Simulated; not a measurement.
## GaN (F-43m): H_i (bond centre, by N), q = 0

Aim: the structure, spin and electronic states of H_i (bond centre, by N) in GaN (F-43m) with charge 0. The model is a cell of 54 host atoms with 1 H put in.

Method: plane-wave PAW DFT, r2SCAN and HSE06; relaxation and single points of a defect supercell.

**1. Set-up**

The cell holds 55 atoms: 27 Ga, 27 N and 1 H. Cell: a = 9.542 Å, b = 9.542 Å, c = 9.542 Å, α = 60.0°, β = 60.0°, γ = 60.0°. It derives from GaN (space group F-43m). Nearest the centre at fractional (0.375, 0.542, 0.375): H55 at 0.00 Å, N28 at 0.97 Å, Ga33 at 0.97 Å, N32 at 2.45 Å, N16 at 2.45 Å, Ga45 at 2.45 Å, Ga29 at 2.45 Å, N34 at 2.45 Å.

As a file:

```xyz
55
Lattice="0.0000 6.7473 6.7473 6.7473 0.0000 6.7473 6.7473 6.7473 0.0000" Properties=species:S:1:pos:R:3 pbc="T T T"
Ga    0.0000    0.0000    0.0000
N     1.1245    1.1245    1.1245
Ga    2.2491    2.2491    0.0000
N     3.3736    3.3736    1.1245
Ga    4.4982    4.4982    0.0000
N     5.6227    5.6227    1.1245
Ga    2.2491    0.0000    2.2491
N     3.3736    1.1245    3.3736
Ga    4.4981    2.2491    2.2491
N     5.6228    3.3736    3.3736
Ga    6.7473    4.4982    2.2491
N     7.8719    5.6227    3.3736
Ga    4.4982    0.0000    4.4982
N     5.6227    1.1245    5.6227
Ga    6.7473    2.2491    4.4982
N     7.8719    3.3736    5.6227
Ga    8.9964    4.4982    4.4982
N    10.1209    5.6227    5.6227
Ga    0.0000    2.2491    2.2491
N     1.1245    3.3736    3.3736
Ga    2.2491    4.4981    2.2491
N     3.3736    5.6228    3.3736
Ga    4.4982    6.7473    2.2491
N     5.6227    7.8719    3.3736
Ga    2.2491    2.2491    4.4981
N     3.3736    3.3736    5.6228
Ga    4.4981    4.4981    4.4981
N     5.6228    5.6228    5.6228
Ga    6.7473    6.7473    4.4981
N     7.8719    7.8719    5.6228
Ga    4.4982    2.2491    6.7473
N     5.6227    3.3736    7.8719
Ga    6.7473    4.4981    6.7473
N     7.8719    5.6228    7.8719
Ga    8.9964    6.7473    6.7473
N    10.1209    7.8719    7.8719
Ga    0.0000    4.4982    4.4982
N     1.1245    5.6227    5.6227
Ga    2.2491    6.7473    4.4982
N     3.3736    7.8719    5.6227
Ga    4.4982    8.9964    4.4982
N     5.6227   10.1209    5.6227
Ga    2.2491    4.4982    6.7473
N     3.3736    5.6227    7.8719
Ga    4.4981    6.7473    6.7473
N     5.6228    7.8719    7.8719
Ga    6.7473    8.9964    6.7473
N     7.8719   10.1209    7.8719
Ga    4.4982    4.4982    8.9964
N     5.6227    5.6227   10.1209
Ga    6.7473    6.7473    8.9964
N     7.8719    7.8719   10.1209
Ga    8.9964    8.9964    8.9964
N    10.1209   10.1209   10.1209
H     6.1850    5.0605    6.1850
```

Known beforehand: the electronic dielectric constant, 6.00, and the static one, 10.56, computed on the host (DFPT, PBEsol).

The cell's shortest repeat is 9.5 Å.

The run is spin-polarised, with the moment locked to 1 μB.

**2. Relaxation, r2SCAN**

Random displacements of about 0.05 Å break the site symmetry at the start, so that the relaxation can reach a distorted minimum if there is one. Forces are taken on a 2×2×2 shifted mesh. The electron count is odd, so at least one spin is unpaired; this run locks the moment at 1 μB.

q0_M1.relax/input.yaml

```yaml
crystal:
  lattice:
    - [0.0, 2.24909695, 2.24909695]
    - [2.24909695, 0.0, 2.24909695]
    - [2.24909695, 2.24909695, 0.0]
  atoms:
    - { symbol: Ga, position: [0.0, 0.0, 0.0] }
    - { symbol: "N", position: [0.25, 0.25, 0.25] }
  supercell: [3, 3, 3]
  defects: [{ interstitial: { symbol: H, position: [0.375, 0.541667, 0.375] } }]
basis:
  ecutwfc: 500
  xc_grid: 2
hamiltonian:
  xc: r2scan
  pseudopotentials: { kind: paw, paw: { folder: soft_1 } }
kpoints:
  mp_grid: { grid: [2, 2, 2], shift: [0.5, 0.5, 0.5] }
magnetization:
  spin_polarized: true
  initial_magnetization: 1
  spin_locking: { lock_magnetization: hard }
scf:
  occupations: { method: fixed }
  max_iter: 60
output:
  forces: true
  charged_corrections:
    epsilon: 6.0
    static_epsilon: 10.56
    defect_position: [0.375, 0.541667, 0.375]
relax:
  f_tol: 0.02
  max_steps: 60
  random_displacement: { amplitude: 0.05, seed: 4796 }
checkpoint:
  write: "../q0_M1.relax.run"
  compress: false
  write_wavefunctions: true
  write_every: 100000
```

On the command line:

```
> dft run input.yaml --threads 32 --pin off --max-ram 84787MiB --backend cuda --events-out ev --progress --plain --runs-dir out --max-vram 78GiB
```

Numbers of over 12 decimals in the logs are rounded to 6 here.

Output:

```text
[... repeated set-up lines and file paths are left out, and long positions are rounded to six places ...]
Warning: This run holds its total moment fixed (magnetization.spin_locking.lock_magnetization: hard) and mixes its density by anderson or broyden (scf.mixing.algorithm, typed or taken by auto). [...]
Engine: dft, aarch64-unknown-linux-gnu
Pseudopotentials: kind: paw
Pseudopotential: Ga, paw, valence charge 13, recommended cutoff 500 eV (meta_gga), soft_1/Ga.paw
Pseudopotential: N, paw, valence charge 5, recommended cutoff 500 eV (meta_gga), soft_1/N.paw
Pseudopotential: H, paw, valence charge 1, recommended cutoff 500 eV (meta_gga), soft_1/H.paw
Functional definition: r2SCAN
  parameter k0 = 0.174
  parameter k1 = 0.065
  parameter a1 = 4.9479
  exchange = r2scan_x(k0 = k0, k1 = k1, a1 = a1)
  correlation = r2scan_c
[...]
Crystal: 55 atoms, lattice volume = 614.353 Å³
Basis set: ecut = 500 eV, 15593 PW (Γ), exchange–correlation on 144×144×144 points (8 copies of the dense FFT grid, shifted against one another)
Bands: 299, of which v1, the nominal top of the filled ones, is band 244 counted from 1 (243 counted from 0)
Symmetry: 1 space group operations
k-points: 4 of 8 (time reversal used)
Non-local potential: Ga, projectors of the file, l = 0: 2, l = 1: 2, l = 2: 3, l = 3: 1
Non-local potential: N, projectors of the file, l = 0: 2, l = 1: 2, l = 2: 1
Non-local potential: H, projectors of the file, l = 0: 2, l = 1: 1
PAW form: soft (Blöchl's): semilocal exchange-correlation on the pseudo side does not see the compensation charge
PAW frozen core: Ga, regenerated for the run's functional (the file was generated under x = pbe(κ = 0.804, μ = 0.219515), c = pbe(β = 0.066725))
PAW frozen core: N, regenerated for the run's functional (the file was generated under x = pbe(κ = 0.804, μ = 0.219515), c = pbe(β = 0.066725))
PAW one-centre angular grid: Ga, 590 points (default); XC on 160 Gauss nodes
PAW one-centre angular grid: N, 302 points (default); XC on 160 Gauss nodes
PAW one-centre angular grid: H, 302 points (default); XC on 160 Gauss nodes
Initial density: superposition of atomic densities (chi_scale 0.1, normalization cell, long waves kept (reshape's long-wave potential 0.02 eV rms))
Starting moments: Σ|m| = 1 μB on 55 of 55 sites
Initial wavefunctions: pseudopotential atomic-orbital guess
[...]
Functional: x = r2scan, c = r2scan; τ floored in thin density (d = 2e-4 eV/Å³)
SCF iter   1: F=—  HF=-112779.834375 eV  |Δ(HF+E_count)|=         —  Δρ=5.97e-2 (↑5.74e-2 ↓5.97e-2)  dr2=6.86e1  dr2_τ=2.01e0  dr2_m=2.69e-2  M=1.000 μB ∫|m|=1.039 μB  Hψ=8234
preconditioner: auto → Resta (q_TF=auto, 2.625 Å⁻¹)  ε∞=4.4  [insulator: Δε(μ)=0.565 eV  Ē_g=17.989 eV  n_scr=168 (ndim 8)  ℏωp=33.1 eV  f_vac=0.000  ε∞_Penn≈4.4]
spin=Collinear: Resta preconditioning applied to the charge; magnetization (m = ρ↑ − ρ↓) channel mixes plain (no charge-response kernel on spin).
SCF iter   2: F=—  HF=-112768.469064 eV  |Δ(HF+E_count)|=    1.14e1  Δρ=3.74e-2 (↑3.74e-2 ↓3.69e-2)  dr2=2.44e1  dr2_τ=1.04e-1  dr2_m=1.10e-3  M=1.000 μB ∫|m|=1.080 μB  Hψ=3912  κ⁻¹=1.0e0(r=1)
[...]
SCF iter  12: F=-112766.380206 eV  HF=-112766.380202 eV  |Δ(HF+E_count)|=   1.02e-5  Δρ=1.55e-5 (↑1.55e-5 ↓1.47e-5)  dr2=2.34e-6  dr2_τ=2.10e-8  dr2_m=1.07e-8  M=1.000 μB ∫|m|=1.092 μB  Hψ=6122
SCF 1 converged in 12 iterations: F = -112766.380206 eV  dr2 = 2.34e-6
  greatest PAW one-centre occupation: 0.995 electrons in one spin orbital (limit 2), on the Ga atom at site 32 (counted from 0), in its partial waves of l = 2
relax step   1: F+E_penalty+E_count = -112766.38020554 eV  Δ(F+E_penalty+E_count) = +0.000e0 eV  max|allowed force component| = 1.944e1 eV/Å  Δτ_max = 0.0000 Å  (12 SCF iters, dr2 threshold 1.00e-5 eV, accepted)
[... the SCF cycles and remarks between the steps are left out from here to the last step ...]
relax step   2: F+E_penalty+E_count = -112771.65966455 eV  Δ(F+E_penalty+E_count) = -5.279e0 eV  max|allowed force component| = 8.232e0 eV/Å  Δτ_max = 0.1198 Å  (9 SCF iters, dr2 threshold 1.00e-4 eV, accepted)
relax step   3: F+E_penalty+E_count = -112774.22450459 eV  Δ(F+E_penalty+E_count) = -2.565e0 eV  max|allowed force component| = 2.721e0 eV/Å  Δτ_max = 0.1913 Å  (9 SCF iters, dr2 threshold 1.00e-4 eV, accepted)
relax step   4: F+E_penalty+E_count = -112774.85572661 eV  Δ(F+E_penalty+E_count) = -6.312e-1 eV  max|allowed force component| = 6.703e-1 eV/Å  Δτ_max = 0.1917 Å  (8 SCF iters, dr2 threshold 1.00e-4 eV, accepted)
relax step   5: F+E_penalty+E_count = -112774.89357647 eV  Δ(F+E_penalty+E_count) = -3.785e-2 eV  max|allowed force component| = 3.900e-1 eV/Å  Δτ_max = 0.0271 Å  (7 SCF iters, dr2 threshold 2.81e-5 eV, accepted)
relax step   6: F+E_penalty+E_count = -112774.90484661 eV  Δ(F+E_penalty+E_count) = -1.127e-2 eV  max|allowed force component| = 4.255e-2 eV/Å  Δτ_max = 0.0447 Å  (7 SCF iters, dr2 threshold 9.51e-6 eV, accepted)
[...]
SCF 7 converged in 9 iterations: F = -112774.905737 eV  dr2 = 1.40e-8
relax step   7: F+E_penalty+E_count = -112774.90573708 eV  Δ(F+E_penalty+E_count) = -8.905e-4 eV  max|allowed force component| = 1.712e-2 eV/Å  Δτ_max = 0.0109 Å  (9 SCF iters, accepted)
[...]
NSCF: frozen V_eff on 4 k-points
the band table was solved once a step of the walk had ended and its energy, with any forces and stress, was formed, with the checks that follow a solve (10470 applications of the Hamiltonian). They found nothing against the state; [...]
[...]
iter 1 solved again at ethr=3.01e-12 eV; its pass at ethr=3.10e-3 eV (dr2=1.47e-8 eV) is discarded
SCF iter   1: F=—  HF=-112774.905737 eV  |Δ(HF+E_count)|=         —  Δρ=9.39e-7 (↑9.36e-7 ↓9.39e-7)  dr2=1.40e-8  dr2_τ=1.00e-10  dr2_m=1.29e-10  M=1.000 μB ∫|m|=1.102 μB  Hψ=8588
[...]
SCF iter   2: F=-112774.905737 eV  HF=-112774.905737 eV  |Δ(HF+E_count)|=   2.08e-8  Δρ=7.51e-7 (↑7.51e-7 ↓7.26e-7)  dr2=8.94e-9  dr2_τ=4.81e-11  dr2_m=6.11e-12  M=1.000 μB ∫|m|=1.102 μB  Hψ=4693
SCF 8 converged in 2 iterations: F = -112774.905737 eV  dr2 = 8.94e-9
[...]
NSCF: frozen V_eff on 4 k-points
the band table was solved once a step of the walk had ended and its energy, with any forces and stress, was formed, with the checks that follow a solve (7723 applications of the Hamiltonian). They found nothing against the state; [...]
SCF converged after 2 iterations
Stability not checked: this state was not tested for a lower state beside it, because the mixer in use, unlike msr1, does not test its closes by its own steps (another_mixer; see scf.mixing.algorithm and scf.lower_state_search)
Magnetization: 1.0000 μB (244.0000 up, 243.0000 down)
Absolute magnetization: 1.0999 μB (∫|ρ↑−ρ↓|, with the PAW one-centre terms)
Spin contamination: 0.0038 ħ² per cell (⟨S²⟩ above its minimum at these occupations)
Per-site moments (μB) at R_I (Å): [(0.000222468, 0.803015), (0.00255389, 0.802412), (0.00308965, 0.784124), [... 6 left out ...]
Free energy (F): -112774.905737 eV
Harris-Foulkes:  -112774.905737 eV  (|F-HF|=1.92e-8)
Internal energy: -112774.905737 eV  (E = F + TS)
E sigma→0 (E₀):  -112774.905737 eV
Fermi energy:    12.364305 (↑ 12.480357, ↓ 9.380205) eV
--- Per-component energies (eV) ---
  E_band       = -398.934368
  E_kinetic    = 6521.845838
  E_local      = -38259.781408  (includes V_loc(G=0)·N_el)
  E_nonlocal   = -1432.262667
  E_hartree    = 24282.983069
  E_xc         = -3142.499911
  E_vxc        = -3801.639903  (∫ρ·V_xc dr)
  E_paw        = -57815.226866  (= ΣΔE_a)
  E_vpaw       = -12200.710561  (= ΣTr[D̂ρ^β])
  E_aug_tail   = 0.000404  (compensation charges beyond the density's cutoff)
  E_vtau       = 207.647858  (kinetic-family band-sum trace: ∫τ·v_τ [+ j·A + Jᵃ·Aᵃ] dr)
  E_ewald      = -42911.533183
  E_core_change = -18.431014  (= ΣΔE_core)
  E_smearing   = -0.000000  (= −TS)
  E_closure    = 0.000000  (closes the sum)
  Σ components = -112774.905737   (vs F -112774.905737, Δ=0.00e0)
--- Forces (eV/Å), atoms counted from 1 ---
  atom   1  Ga    -0.00082098    -0.00118279    -0.00092886
  atom   2  N     -0.00121842     0.00375638    -0.00128141
  [... 4 atoms left out ...]
  [... 49 more lines of this table ...]
  max |Σ_I F_I| component: 1.18e-3 eV/Å
--- Band table (eV; the first three rows and the last of 8) ---
  k-point 0 ↑: bands = ["-7.6595", "-7.1666", "-6.7857", "-6.6332", "-6.6099", "-6.5348", "-6.5083", "-6.5065", "-6.4760", "-6.4551", [... rest cut ...]
  k-point 1 ↑: bands = ["-7.6294", "-7.0473", "-6.8966", "-6.7627", "-6.6904", "-6.6070", "-6.5115", "-6.4492", "-6.4017", "-6.3937", [... rest cut ...]
--- Relaxed structure (7 steps of the walk, 7 accepted, 0 SCFs on fresh bases) ---
  F+E_penalty+E_count = -112774.90573708 eV   max|allowed force component| = 1.712e-2 eV/Å
  atoms:
    - { symbol: Ga, position: [-0.000356, 0.003454, -0.000237] }
    - { symbol: N, position: [0.081908, 0.089325, 0.082018] }
    [... 4 atoms left out ...]
  [... 49 more lines of this table ...]
```

Elapsed: 17 s, on 1 × NVIDIA GB200 with 32 threads of Arm Neoverse V2, shared host; peak memory 3.5 GiB.

Relaxation path:

```
step  energy less that of the first step (eV)  largest force component (eV/Å)
   1                                   0.0000                         19.4436
   2                                  -5.2795                          8.2316
   3                                  -7.8443                          2.7212
   4                                  -8.4755                          0.6703
   5                                  -8.5134                          0.3901
   6                                  -8.5246                          0.0426
   7                                  -8.5255                          0.0171
```

The atoms that moved most (Å, from the sites as typed, ahead of the random displacement, the mean shift of all atoms taken out):

```
atom      dx      dy      dz  length
 N28  -0.276   0.272  -0.276   0.476
 H55  -0.234   0.235  -0.235   0.406
Ga33   0.198  -0.194   0.198   0.341
Ga27  -0.068  -0.009  -0.069   0.097
Ga45  -0.068   0.067   0.008   0.096
Ga29   0.007   0.067  -0.068   0.096
 N34   0.067  -0.010   0.067   0.096
 N16   0.065  -0.065   0.011   0.092
```

The largest force component ends at 0.0171 eV/Å, within the tolerance of 0.02 eV/Å. The energy fell by 8.53 eV, counted from the randomly displaced start.

Neighbours of H55 at the end:

```
atom  distance (Å)
 N28         1.044
Ga33         1.721
Ga29         2.294
Ga45         2.295
Ga27         2.297
 N16         2.827
 N32         2.827
 N34         2.830
```

**3. Single point**

This run also reports how far each state near the gap is spread, and the spin density at the nuclei.

q0_M1.semi/input.yaml

```yaml
crystal:
  checkpoint: "../q0_M1.relax.run"
  host: checkpoint
basis:
  ecutwfc: 500
  xc_grid: 2
hamiltonian:
  xc: r2scan
  pseudopotentials: { kind: paw, paw: { folder: soft_1 } }
kpoints:
  mp_grid: { grid: [2, 2, 2], shift: [0.5, 0.5, 0.5] }
magnetization:
  spin_polarized: true
  initial_magnetization: 1
  spin_locking: { lock_magnetization: hard }
scf:
  occupations: { method: fixed }
  max_iter: 60
output:
  forces: true
  charged_corrections:
    epsilon: 6.0
    static_epsilon: 10.56
    defect_position: [0.375, 0.541667, 0.375]
  eigenvalues: true
  eigenstates: { localisation: true }
  efg: {}
checkpoint:
  read: "../q0_M1.relax.run"
  write: "../q0_M1.semi.run"
  compress: false
  write_wavefunctions: false
  write_every: 100000
```

Output:

```text
[...]
crystal.checkpoint: the structure is that of <dir>, a `relax` run, at its step 7: its result, under r2scan at a charge of 0 e; 55 atoms read, 0 with a starting moment; crystal.structure_sha256 for this input is
[...]
device memory: the entry about to start is reckoned to put 18.5 GiB on a device that reports 167.1 GiB free (of which the cap on the GPU budget leaves the run 78.0 GiB)
GPU FFT provider: cuFFT
GPU libraries: cuBLAS 13.8.1, cuFFT 12.4.0, cuSOLVER 12.3.2
GPU matrix products: emulated (plane waves: as basis.precision tells), large ones in fixed point in workspaces of 1.00 GiB
Crystal: 55 atoms, lattice volume = 614.353 Å³
Basis set: ecut = 500 eV, 15593 PW (Γ), exchange–correlation on 144×144×144 points (8 copies of the dense FFT grid, shifted against one another)
Bands: 299, of which v1, the nominal top of the filled ones, is band 244 counted from 1 (243 counted from 0)
Symmetry: 1 space group operations
[...]
k-points: 4 of 8 (time reversal used)
[...]
Stability of the state it starts from, as read at its close in the collinear treatment: not read, because the mixer in use, unlike msr1, does not test its closes by its own steps (another_mixer); its run was given moments
Starting moments: Σ|m| = 1 μB on 55 of 55 sites; this step starts from the density that it was given
[...]
GPU buffer pool allocated for 373248 grid points (all kernels)
GPU transforms: local potential and band sums: pruned to the plane-wave sphere, on 72×72×72
[...]
SCF iter   1: F=—  HF=-112774.905737 eV  |Δ(HF+E_count)|=         —  Δρ=7.51e-7 (↑7.51e-7 ↓7.27e-7)  dr2=8.96e-9  dr2_τ=4.82e-11  dr2_m=5.80e-12  M=1.000 μB ∫|m|=1.102 μB  Hψ=5884
[...]
SCF iter   2: F=-112774.905737 eV  HF=-112774.905737 eV  |Δ(HF+E_count)|=   1.08e-8  Δρ=5.95e-7 (↑5.95e-7 ↓5.93e-7)  dr2=5.73e-9  dr2_τ=2.85e-11  dr2_m=2.04e-12  M=1.000 μB ∫|m|=1.102 μB  Hψ=4668
SCF 1 converged in 2 iterations: F = -112774.905737 eV  dr2 = 5.73e-9
[...]
this state was not tested for a lower state beside it, because the mixer in use, unlike msr1, does not test its closes by its own steps (another_mixer; see scf.mixing.algorithm and scf.lower_state_search)
SCF converged after 2 iterations
Magnetization: 1.0000 μB (244.0000 up, 243.0000 down)
Absolute magnetization: 1.0999 μB (∫|ρ↑−ρ↓|, with the PAW one-centre terms)
[...]
Per-site moments (μB) at R_I (Å): [(0.000222458, 0.803015), (0.00255387, 0.802412), (0.00308965, 0.784124), [... 6 left out ...]
Free energy (F): -112774.905737 eV
[...]
Internal energy: -112774.905737 eV  (E = F + TS)
E sigma→0 (E₀):  -112774.905737 eV
Fermi energy:    12.364301 (↑ 12.480349, ↓ 9.380205) eV
[...]
--- Forces (eV/Å), atoms counted from 1 ---
  atom   1  Ga    -0.00081922    -0.00118575    -0.00092517
  atom   2  N     -0.00121786     0.00375478    -0.00128054
  [... 4 atoms left out ...]
  [... 49 more lines of this table ...]
  max |Σ_I F_I| component: 1.16e-3 eV/Å
--- PAW observables at the nuclei: V_zz in 10²¹ V/m², potentials from the cell's mean, atoms counted from 1 ---
  [...]
--- Band table (eV; the first three rows and the last of 8) ---
[...]
```

It took 5.8 s on 1 × NVIDIA GB200 with 32 threads; peak memory 2.8 GiB; 75 s of CPU time.

States next to the filling edge at the first k-point, on the run's own zero (eigenstates.tsv). The participation number counts the atoms that a state is spread over, of 55; bands count from 0.

```
spin  band  energy (eV)  occupation  participation  largest share on  share
down   237        8.672        1.00           34.1               N22   0.05
down   238        8.720        1.00           31.5               N24   0.06
down   239        8.922        1.00           36.7               N40   0.04
down   240        8.928        1.00           35.1               N22   0.05
down   241        9.360        1.00           34.6               N48   0.04
down   242        9.380        1.00           35.7               N34   0.04
down   243       12.248        0.00           53.5               N34   0.03
down   244       13.474        0.00           11.5               H55   0.18
down   245       13.927        0.00           45.6              Ga33   0.06
down   246       14.062        0.00           50.3              Ga33   0.03
down   247       14.148        0.00           49.8               Ga7   0.03
  up   238        8.690        1.00           31.5               N24   0.06
  up   239        8.898        1.00           36.8               N40   0.04
  up   240        8.899        1.00           35.2               N54   0.05
  up   241        9.339        1.00           33.9               N48   0.05
  up   242        9.357        1.00           35.2                N6   0.04
  up   243       11.926        1.00           19.2               H55   0.13
  up   244       12.668        0.00           23.9              Ga33   0.12
  up   245       13.877        0.00           42.7              Ga33   0.07
  up   246       14.014        0.00           50.0              Ga33   0.04
  up   247       14.108        0.00           50.1               Ga7   0.03
  up   248       14.213        0.00           49.4               Ga5   0.03
```

The largest moments in the atoms' spheres: N28 0.07, N34 0.06, N16 0.06, N32 0.06, Ga33 0.04, N40 0.01 μB.

Contact couplings A = (2/3) μ0 ge μB gN μN ρs / (2S h), for each element's most abundant magnetic isotope:

```
atom  isotope  distance from the centre (Å)  contact spin density (e/Å³)  A (MHz)
Ga33     69Ga                          1.32                         10.6   1685.2
Ga21     69Ga                          4.08                        0.549     87.5
 N28      14N                          1.44                         1.67     80.1
 Ga3     69Ga                          4.07                        0.498     79.4
Ga19     69Ga                          4.07                        0.497     79.3
 H55       1H                          0.40                      -0.0624    -41.3
 N34      14N                          2.56                        0.859     41.1
 N16      14N                          2.54                        0.830     39.8
 N32      14N                          2.54                        0.829     39.7
Ga25     69Ga                          5.10                        0.183     29.2
```

(Continued in part 2 of 2.)

[Logs are printed without paths, hosts, clocks, repeated set-up lines and the standing remarks that a program may print on its own settings, such as how far it seeks lower states.]

[Hosts, paths, dates, database ids (printed as entryN), source tags and the programs' standing remarks are cut or masked in the printed files.]

[A defect's name tells the site on which it was built; relaxed atoms can leave that site.]

[For some hosts the program warned that the k-mesh of the response run may be too coarse for force constants and the static dielectric constant; such warnings are not shown here.]
